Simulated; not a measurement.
## BP (F-43m): Fe_B, q = −1

Aim: the structure, spin and electronic states of Fe_B in BP (F-43m) with charge −1. The model is a cell of 54 host atoms with 1 B taken out and 1 Fe put in.

Main program and level: unnamed code; plane-wave PAW DFT, r2SCAN; relaxation and single points of a defect supercell at fixed charge in a uniform background.

### 1. The starting structure

The cell holds 54 atoms: 26 B, 27 P and 1 Fe. Cell: a = 9.623 Å, b = 9.623 Å, c = 9.623 Å, α = 60.0°, β = 60.0°, γ = 60.0°. It derives from BP (space group F-43m). Nearest the centre at fractional (0.667, 0.333, 0.667): Fe47 at 0.00 Å, P22 at 1.96 Å, P40 at 1.96 Å, P24 at 1.96 Å, P28 at 1.96 Å, B41 at 3.21 Å, B35 at 3.21 Å, B29 at 3.21 Å. The cell carries charge −1.

Known beforehand: the electronic dielectric constant, 9.31, and the static one, 9.42, computed on the host (DFPT, PBEsol, on the r2SCAN cell), and a cell off the functional's own equilibrium shifts the ionic part.

The cell's shortest repeat is 9.6 Å.

### 2. Relaxation, r2SCAN

Each atom starts 0.05 Å or so off its site in a random direction: a symmetric start keeps its symmetry, and would miss off-centre moves and Jahn–Teller distortions. Forces are taken on a 2×2×2 shifted mesh. The cell holds 1 electron more than the neutral one, with a uniform background that keeps it neutral on the whole.

Input file qm1.relax/input.yaml:

```yaml
crystal:
  lattice:
    - [0.0, 6.80455623, 6.80455623]
    - [6.80455623, 0.0, 6.80455623]
    - [6.80455623, 6.80455623, 0.0]
  atoms:
    - { symbol: B, position: [0.0, 0.0, 0.0] }
    - { symbol: P, position: [0.25, 0.25, 0.25] }
    - { symbol: B, position: [0.0, 0.0, 0.33333333] }
    - { symbol: P, position: [0.25, 0.25, 0.58333333] }
    - { symbol: B, position: [0.0, 0.0, 0.66666667] }
    - { symbol: P, position: [0.25, 0.25, 0.91666667] }
    - { symbol: B, position: [0.0, 0.33333333, 0.0] }
    - { symbol: P, position: [0.25, 0.58333333, 0.25] }
    - { symbol: B, position: [0.0, 0.33333333, 0.33333333] }
    - { symbol: P, position: [0.25, 0.58333333, 0.58333333] }
    - { symbol: B, position: [0.0, 0.33333333, 0.66666667] }
    - { symbol: P, position: [0.25, 0.58333333, 0.91666667] }
    - { symbol: B, position: [0.0, 0.66666667, 0.0] }
    - { symbol: P, position: [0.25, 0.91666667, 0.25] }
    - { symbol: B, position: [0.0, 0.66666667, 0.33333333] }
    - { symbol: P, position: [0.25, 0.91666667, 0.58333333] }
    - { symbol: B, position: [0.0, 0.66666667, 0.66666667] }
    - { symbol: P, position: [0.25, 0.91666667, 0.91666667] }
    - { symbol: B, position: [0.33333333, 0.0, 0.0] }
    - { symbol: P, position: [0.58333333, 0.25, 0.25] }
    - { symbol: B, position: [0.33333333, 0.0, 0.33333333] }
    - { symbol: P, position: [0.58333333, 0.25, 0.58333333] }
    - { symbol: B, position: [0.33333333, 0.0, 0.66666667] }
    - { symbol: P, position: [0.58333333, 0.25, 0.91666667] }
    - { symbol: B, position: [0.33333333, 0.33333333, 0.0] }
    - { symbol: P, position: [0.58333333, 0.58333333, 0.25] }
    - { symbol: B, position: [0.33333333, 0.33333333, 0.33333333] }
    - { symbol: P, position: [0.58333333, 0.58333333, 0.58333333] }
    - { symbol: B, position: [0.33333333, 0.33333333, 0.66666667] }
    - { symbol: P, position: [0.58333333, 0.58333333, 0.91666667] }
    - { symbol: B, position: [0.33333333, 0.66666667, 0.0] }
    - { symbol: P, position: [0.58333333, 0.91666667, 0.25] }
    - { symbol: B, position: [0.33333333, 0.66666667, 0.33333333] }
    - { symbol: P, position: [0.58333333, 0.91666667, 0.58333333] }
    - { symbol: B, position: [0.33333333, 0.66666667, 0.66666667] }
    - { symbol: P, position: [0.58333333, 0.91666667, 0.91666667] }
    - { symbol: B, position: [0.66666667, 0.0, 0.0] }
    - { symbol: P, position: [0.91666667, 0.25, 0.25] }
    - { symbol: B, position: [0.66666667, 0.0, 0.33333333] }
    - { symbol: P, position: [0.91666667, 0.25, 0.58333333] }
    - { symbol: B, position: [0.66666667, 0.0, 0.66666667] }
    - { symbol: P, position: [0.91666667, 0.25, 0.91666667] }
    - { symbol: B, position: [0.66666667, 0.33333333, 0.0] }
    - { symbol: P, position: [0.91666667, 0.58333333, 0.25] }
    - { symbol: B, position: [0.66666667, 0.33333333, 0.33333333] }
    - { symbol: P, position: [0.91666667, 0.58333333, 0.58333333] }
    - { symbol: Fe, position: [0.66666667, 0.33333333, 0.66666667] }
    - { symbol: P, position: [0.91666667, 0.58333333, 0.91666667] }
    - { symbol: B, position: [0.66666667, 0.66666667, 0.0] }
    - { symbol: P, position: [0.91666667, 0.91666667, 0.25] }
    - { symbol: B, position: [0.66666667, 0.66666667, 0.33333333] }
    - { symbol: P, position: [0.91666667, 0.91666667, 0.58333333] }
    - { symbol: B, position: [0.66666667, 0.66666667, 0.66666667] }
    - { symbol: P, position: [0.91666667, 0.91666667, 0.91666667] }
  host:
    repeats: [3, 3, 3]
    atoms:
      - { symbol: B, position: [0.0, 0.0, 0.0] }
      - { symbol: P, position: [0.75, 0.75, 0.75] }
total_charge: -1
basis:
  ecutwfc: 500
  xc_grid: 2
hamiltonian:
  xc: r2scan
  pseudopotentials: { kind: paw, paw: { folder: soft_1 } }
kpoints:
  mp_grid: { grid: [2, 2, 2], shift: [0.5, 0.5, 0.5] }
scf:
  occupations: { method: fixed }
  max_iter: 100
output:
  forces: true
  charged_corrections:
    epsilon: 9.31
    static_epsilon: 9.42
    defect_position: [0.666667, 0.333333, 0.666667]
relax:
  f_tol: 0.02
  max_steps: 80
  random_displacement: { amplitude: 0.05, seed: 8527 }
checkpoint:
  write: "../qm1.relax.run"
  compress: false
  write_wavefunctions: true
  write_every: 100000
```

Command:

```console
$ dft run input.yaml --threads 4 --pin off --max-ram 7536MiB --backend cpu --events-out ev --progress --plain --runs-dir out
```

Numbers of over 12 decimals in the logs are rounded to 6 here.

What it wrote:

```text
[... repeated set-up lines and file paths are left out, and long positions are rounded to six places ...]
Engine: dft, aarch64-unknown-linux-gnu
Pseudopotentials: kind: paw
Pseudopotential: B, paw, valence charge 3, recommended cutoff 500 eV (meta_gga), soft_1/B.paw
Pseudopotential: P, paw, valence charge 5, recommended cutoff 500 eV (meta_gga), soft_1/P.paw
Pseudopotential: Fe, paw, valence charge 16, recommended cutoff 500 eV (meta_gga), soft_1/Fe.paw
Functional definition: r2SCAN
  parameter k0 = 0.174
  parameter k1 = 0.065
  parameter a1 = 4.9479
  exchange = r2scan_x(k0 = k0, k1 = k1, a1 = a1)
  correlation = r2scan_c
Crystal: 54 atoms, lattice volume = 630.129 Å³
Basis set: ecut = 500 eV, 16049 PW (Γ), exchange–correlation on 144×144×144 points (8 copies of the dense FFT grid, shifted against one another)
Bands: 169, of which v1, the nominal top of the filled ones, is band 115 counted from 1 (114 counted from 0)
Symmetry: 1 space group operations
k-points: 4 of 8 (time reversal used)
Non-local potential: B, projectors of the file, l = 0: 2, l = 1: 2, l = 2: 1
Non-local potential: P, projectors of the file, l = 0: 2, l = 1: 2, l = 2: 1
Non-local potential: Fe, projectors of the file, l = 0: 3, l = 1: 2, l = 2: 3, l = 3: 1
PAW form: soft (Blöchl's): semilocal exchange-correlation on the pseudo side does not see the compensation charge
PAW frozen core: B, regenerated for the run's functional (the file was generated under x = pbe(κ = 0.804, μ = 0.219515), c = pbe(β = 0.066725))
PAW frozen core: P, regenerated for the run's functional (the file was generated under x = pbe(κ = 0.804, μ = 0.219515), c = pbe(β = 0.066725))
PAW frozen core: Fe, regenerated for the run's functional (the file was generated under x = pbe(κ = 0.804, μ = 0.219515), c = pbe(β = 0.066725))
PAW one-centre angular grid: B, 302 points (default); XC on 223 of its mesh's 2233 points in the sphere
PAW one-centre angular grid: P, 302 points (default); XC on 160 Gauss nodes
PAW one-centre angular grid: Fe, 590 points (default); XC on 160 Gauss nodes
Initial density: superposition of atomic densities (chi_scale 0.1, normalization cell, long waves kept (reshape's long-wave potential 0.10 eV rms))
Initial wavefunctions: pseudopotential atomic-orbital guess
Functional: x = r2scan, c = r2scan; τ floored in thin density (d = 2e-4 eV/Å³)
SCF iter   1: F=—  HF=-29079.880153 eV  |F-HF|=—  |Δ(HF+E_count)|=         —  Δρ=1.11e-1  dr2=1.06e2  dr2_τ=6.14e0  ethr=3.10e-3  ⟨swp⟩=5.2  Hψ=2449  notcnv=0  defer=201
preconditioner: auto → Resta (q_TF=auto, 2.306 Å⁻¹)  ε∞=4.6  [insulator: Δε(μ)=0.098 eV  Ē_g=11.539 eV  n_scr=136 (ndim 8)  ℏωp=22.0 eV  f_vac=0.000  ε∞_Penn≈4.6]
SCF iter   2: F=—  HF=-29087.483858 eV  |F-HF|=—  |Δ(HF+E_count)|=    7.60e0  Δρ=1.88e-1  dr2=2.82e2  dr2_τ=4.32e0  ethr=3.10e-3  ⟨swp⟩=5.5  Hψ=1472  notcnv=0  defer=199  recentre
SCF iter   3: F=—  HF=-29070.713851 eV  |F-HF|=—  |Δ(HF+E_count)|=    1.68e1  Δρ=7.90e-2  dr2=5.52e1  dr2_τ=4.28e-1  ethr=3.10e-3  ⟨swp⟩=4.8  Hψ=1691  notcnv=0  defer=204
SCF iter   4: F=—  HF=-29065.263379 eV  |F-HF|=—  |Δ(HF+E_count)|=    5.45e0  Δρ=3.36e-2  dr2=7.74e0  dr2_τ=6.90e-2  ethr=3.10e-3  ⟨swp⟩=4.2  Hψ=1209  notcnv=0  defer=204
SCF iter   5: F=—  HF=-29065.202373 eV  |F-HF|=—  |Δ(HF+E_count)|=   6.10e-2  Δρ=3.09e-2  dr2=4.20e0  dr2_τ=1.31e-1  ethr=3.10e-3  ⟨swp⟩=4.0  Hψ=1224  notcnv=0  defer=205
SCF iter   6: F=—  HF=-29064.413549 eV  |F-HF|=—  |Δ(HF+E_count)|=   7.89e-1  Δρ=1.27e-2  dr2=2.97e0  dr2_τ=4.92e-2  ethr=1.82e-3  ⟨swp⟩=3.8  Hψ=1168  notcnv=0  defer=199
SCF iter   7: F=—  HF=-29064.121525 eV  |F-HF|=—  |Δ(HF+E_count)|=   2.92e-1  Δρ=6.59e-3  dr2=1.97e-1  dr2_τ=2.19e-3  ethr=1.29e-3  ⟨swp⟩=3.0  Hψ=730  notcnv=0  defer=201
SCF iter   8: F=—  HF=-29064.075250 eV  |F-HF|=—  |Δ(HF+E_count)|=   4.63e-2  Δρ=2.47e-3  dr2=2.42e-2  dr2_τ=2.12e-4  ethr=8.58e-5  ⟨swp⟩=4.0  Hψ=990  notcnv=0  defer=208
SCF iter   9: F=—  HF=-29064.070068 eV  |F-HF|=—  |Δ(HF+E_count)|=   5.18e-3  Δρ=5.26e-4  dr2=2.24e-3  dr2_τ=3.27e-5  ethr=1.05e-5  ⟨swp⟩=4.0  Hψ=988  notcnv=0  defer=208
SCF iter  10: F=—  HF=-29064.069704 eV  |F-HF|=—  |Δ(HF+E_count)|=   3.64e-4  Δρ=1.30e-4  dr2=1.65e-4  dr2_τ=1.90e-6  ethr=9.75e-7  ⟨swp⟩=2.0  Hψ=700  notcnv=0  defer=208
SCF iter  11: F=-29064.069694 eV  HF=-29064.069696 eV  |F-HF|=1.77e-6  |Δ(HF+E_count)|=   8.99e-6  Δρ=1.95e-5  dr2=2.38e-6  dr2_τ=7.11e-8  ethr=4.35e-9  ⟨swp⟩=5.0  Hψ=2381  notcnv=0
SCF 1 converged in 11 iterations: F = -29064.069694 eV  dr2 = 2.38e-6
  greatest PAW one-centre occupation: 1.001 electrons in one spin orbital (limit 2), on the Fe atom at site 46 (counted from 0), in its partial waves of l = 1
relax step   1: F+E_penalty+E_count = -29064.06969374 eV  Δ(F+E_penalty+E_count) = +0.000e0 eV  max|allowed force component| = 2.946e0 eV/Å  Δτ_max = 0.0000 Å  (11 SCF iters, dr2 threshold 1.00e-5 eV, accepted)
[... the SCF cycles and remarks between the steps are left out from here to the last step ...]
relax step   2: F+E_penalty+E_count = -29065.95404579 eV  Δ(F+E_penalty+E_count) = -1.884e0 eV  max|allowed force component| = 9.936e-1 eV/Å  Δτ_max = 0.1319 Å  (7 SCF iters, dr2 threshold 1.00e-4 eV, accepted)
relax step   3: F+E_penalty+E_count = -29066.10209511 eV  Δ(F+E_penalty+E_count) = -1.480e-1 eV  max|allowed force component| = 1.325e0 eV/Å  Δτ_max = 0.2000 Å  (7 SCF iters, dr2 threshold 6.17e-5 eV, accepted)
relax step   4: F+E_penalty+E_count = -29066.24198466 eV  Δ(F+E_penalty+E_count) = -1.399e-1 eV  max|allowed force component| = 1.704e-1 eV/Å  Δτ_max = 0.1477 Å  (7 SCF iters, dr2 threshold 1.00e-4 eV, accepted)
relax step   5: F+E_penalty+E_count = -29066.23542289 eV  Δ(F+E_penalty+E_count) = +6.562e-3 eV  max|allowed force component| = 3.105e-1 eV/Å  Δτ_max = 0.0674 Å  (7 SCF iters, dr2 threshold 1.81e-6 eV, rejected (line search))
relax step   6: F+E_penalty+E_count = -29066.24832322 eV  Δ(F+E_penalty+E_count) = -6.339e-3 eV  max|allowed force component| = 2.078e-2 eV/Å  Δτ_max = 0.0273 Å  (8 SCF iters, accepted)
SCF iter   1: F=—  HF=-29066.248357 eV  |F-HF|=—  |Δ(HF+E_count)|=         —  Δρ=1.57e-4  dr2=7.18e-5  dr2_τ=4.66e-4  ethr=6.52e-7  ⟨swp⟩=5.0  Hψ=1368  notcnv=0  defer=208
SCF iter   2: F=—  HF=-29066.248418 eV  |F-HF|=—  |Δ(HF+E_count)|=   6.12e-5  Δρ=1.03e-4  dr2=2.91e-5  dr2_τ=1.48e-6  ethr=3.12e-8  ⟨swp⟩=3.0  Hψ=1178  notcnv=0  defer=208
SCF iter   3: F=—  HF=-29066.248438 eV  |F-HF|=—  |Δ(HF+E_count)|=   2.02e-5  Δρ=1.64e-4  dr2=1.90e-4  dr2_τ=2.32e-6  ethr=1.27e-8  ⟨swp⟩=3.0  Hψ=967  notcnv=0  defer=208  recentre
SCF iter   4: F=—  HF=-29066.248433 eV  |F-HF|=—  |Δ(HF+E_count)|=   5.23e-6  Δρ=1.05e-4  dr2=8.11e-5  dr2_τ=1.26e-6  ethr=1.27e-8  ⟨swp⟩=3.0  Hψ=975  notcnv=0  defer=208
SCF iter   5: F=—  HF=-29066.248428 eV  |F-HF|=—  |Δ(HF+E_count)|=   5.03e-6  Δρ=6.35e-6  dr2=1.84e-7  dr2_τ=5.71e-9  ethr=1.27e-8  ⟨swp⟩=3.0  Hψ=956  notcnv=0  defer=208
SCF iter   6: F=-29066.248428 eV  HF=-29066.248428 eV  |F-HF|=4.20e-9  |Δ(HF+E_count)|=   7.13e-8  Δρ=1.48e-6  dr2=9.43e-9  dr2_τ=6.61e-10  ethr=4.35e-11  ⟨swp⟩=6.0  Hψ=2109  notcnv=0
SCF 7 converged in 6 iterations: F = -29066.248428 eV  dr2 = 9.43e-9
relax step   7: F+E_penalty+E_count = -29066.24842786 eV  Δ(F+E_penalty+E_count) = -1.046e-4 eV  max|allowed force component| = 1.057e-2 eV/Å  Δτ_max = 0.0026 Å  (6 SCF iters, accepted)
NSCF: frozen V_eff on 4 k-points
the band table was solved once a step of the walk had ended and its energy, with any forces and stress, was formed, with the checks that follow a solve (3874 applications of the Hamiltonian). They found nothing against the state; [...]
iter 1 solved again at ethr=4.13e-12 eV; its pass at ethr=3.10e-3 eV (dr2=9.50e-9 eV) is discarded
SCF iter   1: F=—  HF=-29066.248428 eV  |F-HF|=—  |Δ(HF+E_count)|=         —  Δρ=1.48e-6  dr2=9.43e-9  dr2_τ=6.62e-10  ethr=4.13e-12  ⟨swp⟩=1.0  Hψ=1888  notcnv=0
SCF iter   2: F=-29066.248428 eV  HF=-29066.248428 eV  |F-HF|=8.94e-9  |Δ(HF+E_count)|=   4.71e-9  Δρ=1.56e-6  dr2=1.48e-8  dr2_τ=2.47e-10  ethr=4.10e-12  ⟨swp⟩=4.8  Hψ=1627  notcnv=0
SCF 8 converged in 2 iterations: F = -29066.248428 eV  dr2 = 1.48e-8
NSCF: frozen V_eff on 4 k-points
the band table was solved once a step of the walk had ended and its energy, with any forces and stress, was formed, with the checks that follow a solve (2521 applications of the Hamiltonian). They found nothing against the state; [...]
SCF converged after 2 iterations
Free energy (F): -29066.248428 eV
Harris-Foulkes:  -29066.248428 eV  (|F-HF|=8.94e-9)
Internal energy: -29066.248428 eV  (E = F + TS)
E sigma→0 (E₀):  -29066.248428 eV
Fermi energy:    10.859915 eV
--- Per-component energies (eV) ---
  E_band       = 195.683545
  E_kinetic    = 3579.328732
  E_local      = -5755.228009  (includes V_loc(G=0)·N_el)
  E_nonlocal   = 1340.516308
  E_hartree    = 2298.806850
  E_xc         = -2830.650257
  E_vxc        = -3081.926911  (∫ρ·V_xc dr)
  E_paw        = -18750.954679  (= ΣΔE_a)
  E_vpaw       = -628.996662  (= ΣTr[D̂ρ^β])
  E_aug_tail   = -0.001143  (compensation charges beyond the density's cutoff)
  E_vtau       = 144.386501  (kinetic-family band-sum trace: ∫τ·v_τ [+ j·A + Jᵃ·Aᵃ] dr)
  E_ewald      = -8944.844518
  E_core_change = -3.221712  (= ΣΔE_core)
  E_smearing   = -0.000000  (= −TS)
  E_closure    = -0.000000  (closes the sum)
  E_deformation_potential = -16.545147  (in the stress; not in F)
  Σ components = -29066.248428   (vs F -29066.248428, Δ=0.00e0)
--- Forces (eV/Å), atoms counted from 1 ---
  atom   1  B      0.00032813     0.00145627    -0.00070365
  atom   2  P      0.00156229    -0.00017702     0.00242000
  [... 19 atoms left out ...]
  atom  22  P      0.00518368    -0.00527197     0.00065048
  [... 1 atom left out ...]
  atom  24  P      0.00396902    -0.00103409     0.00215997
  atom  25  B     -0.00017092     0.00069163    -0.00305172
  [... 2 atoms left out ...]
  atom  28  P     -0.00423977     0.00661490    -0.00704298
  atom  29  B     -0.00457814    -0.00031866     0.00074447
  [... 5 atoms left out ...]
  atom  35  B     -0.00070153    -0.00073662     0.00086717
  [... 4 atoms left out ...]
  atom  40  P     -0.00087561     0.00680677     0.01054458
  atom  41  B      0.00191513     0.00363972     0.00112177
  [... 3 atoms left out ...]
  atom  45  B      0.00008001     0.00122890     0.00064401
  [... 1 atom left out ...]
  atom  47  Fe    -0.00353931    -0.00918195    -0.00140024
  [... 7 atoms left out ...]
  max |Σ_I F_I| component: 2.38e-3 eV/Å
--- Charged-cell corrections in eV (Makov–Payne, q = -1.000 e, ε = 9.420) ---
  F (periodic)     = -29066.248428  (uncorrected; the corrections below are reported, never added to it)
  E_corr1          = +0.257494  (monopole, q²α_M/2εL)
  F Makov-Payne    = -29065.990934  (F + E_corr1; no measured alignment; for a localised charge, not one spread in a band: unchecked)
  no potential alignment in this run, which stands beside a crystal: run the host's input off dft write-host-input, and read the two finished runs by dft place-levels (neither reads a slab, a wire or a sheet, whose cell leaves a vacuum)
--- Band table (eV) ---
  k-point 0: bands = ["-79.2772", "-44.1197", "-44.0687", "-44.0674", [... 161 left out ...] "15.8223", "15.8228", "16.0011", "16.0779"]
  k-point 1: bands = ["-79.2772", "-44.1197", "-44.0687", "-44.0674", [... 161 left out ...] "15.7502", "15.8337", "15.8602", "16.0617"]
  [... further k-points left out ...]
--- Relaxed structure (7 steps of the walk, 6 accepted, 0 SCFs on fresh bases) ---
  F+E_penalty+E_count = -29066.24842786 eV   max|allowed force component| = 1.057e-2 eV/Å
  atoms:
    - { symbol: B, position: [-9.188136901968404e-5, 6.177119726513735e-5, -0.000508] }
    - { symbol: P, position: [0.249943, 0.249862, 0.249593] }
    [... 19 atoms left out ...]
    - { symbol: P, position: [0.580978, 0.247442, 0.580517] }
    [... 1 atom left out ...]
    - { symbol: P, position: [0.577902, 0.244472, 0.931319] }
    - { symbol: B, position: [0.331715, 0.332915, 0.002016] }
    [... 2 atoms left out ...]
    - { symbol: P, position: [0.577837, 0.598566, 0.577429] }
    - { symbol: B, position: [0.333191, 0.332771, 0.665773] }
    [... 5 atoms left out ...]
    - { symbol: B, position: [0.331670, 0.669095, 0.665894] }
    [... 4 atoms left out ...]
    - { symbol: P, position: [0.931402, 0.244558, 0.577574] }
    - { symbol: B, position: [0.666158, -0.000206, 0.665736] }
    [... 3 atoms left out ...]
    - { symbol: B, position: [0.666162, 0.332753, 0.332803] }
    [... 1 atom left out ...]
    - { symbol: Fe, position: [0.668785, 0.335874, 0.668692] }
    [... 7 atoms left out ...]
```

The job ended after 6.3 min (4 threads of Arm Neoverse N1, shared host; peak memory 3.1 GiB; 24 min of CPU time).

The steps of the relaxation:

| step | energy less that of the first step (eV) | largest force component (eV/Å) |
| --- | --- | --- |
| 1 | 0.0000 | 2.9457 |
| 2 | -1.8844 | 0.9936 |
| 3 | -2.0324 | 1.3250 |
| 4 | -2.1723 | 0.1704 |
| 5 | -2.1657 | 0.3105 |
| 6 | -2.1786 | 0.0208 |
| 7 | -2.1787 | 0.0106 |

Relaxation step 5 was tried and not accepted.

The atoms that moved most (Å, from the sites as typed, ahead of the random displacement, the mean shift of all atoms taken out):

| atom | dx | dy | dz | length |
| --- | --- | --- | --- | --- |
| P28 | 0.065 | -0.077 | 0.065 | 0.119 |
| P24 | 0.063 | 0.064 | -0.076 | 0.118 |
| P40 | -0.075 | 0.062 | 0.062 | 0.115 |
| P22 | -0.035 | -0.034 | -0.035 | 0.060 |
| Fe47 | 0.032 | 0.029 | 0.030 | 0.053 |
| B53 | 0.015 | -0.009 | 0.015 | 0.023 |
| B43 | 0.014 | 0.014 | -0.009 | 0.022 |
| B11 | -0.009 | 0.014 | 0.014 | 0.022 |

The largest force component ends at 0.0106 eV/Å, within the tolerance of 0.02 eV/Å. The energy fell by 2.18 eV, counted from the randomly displaced start.

Neighbours of Fe47 at the end:

| atom | distance (Å) |
| --- | --- |
| P40 | 2.064 |
| P24 | 2.064 |
| P28 | 2.065 |
| P22 | 2.078 |
| B43 | 3.184 |
| B53 | 3.185 |
| B11 | 3.185 |
| B35 | 3.226 |
| B25 | 3.226 |
| B51 | 3.227 |
| B37 | 3.228 |
| B9 | 3.229 |
| B5 | 3.230 |
| B29 | 3.259 |
| B45 | 3.260 |
| B41 | 3.261 |

(Part 1 of 2 ends here.)

[Logs are printed without paths, hosts, clocks, repeated set-up lines and the standing remarks that a program may print on its own settings, such as how far it seeks lower states.]

[Hosts, paths, dates, database ids (printed as entryN), source tags and the programs' standing remarks are cut or masked in the printed files.]

[A defect's name tells the site on which it was built; relaxed atoms can leave that site.]

[For some hosts the program warned that the k-mesh of the response run may be too coarse for force constants and the static dielectric constant; such warnings are not shown here.]
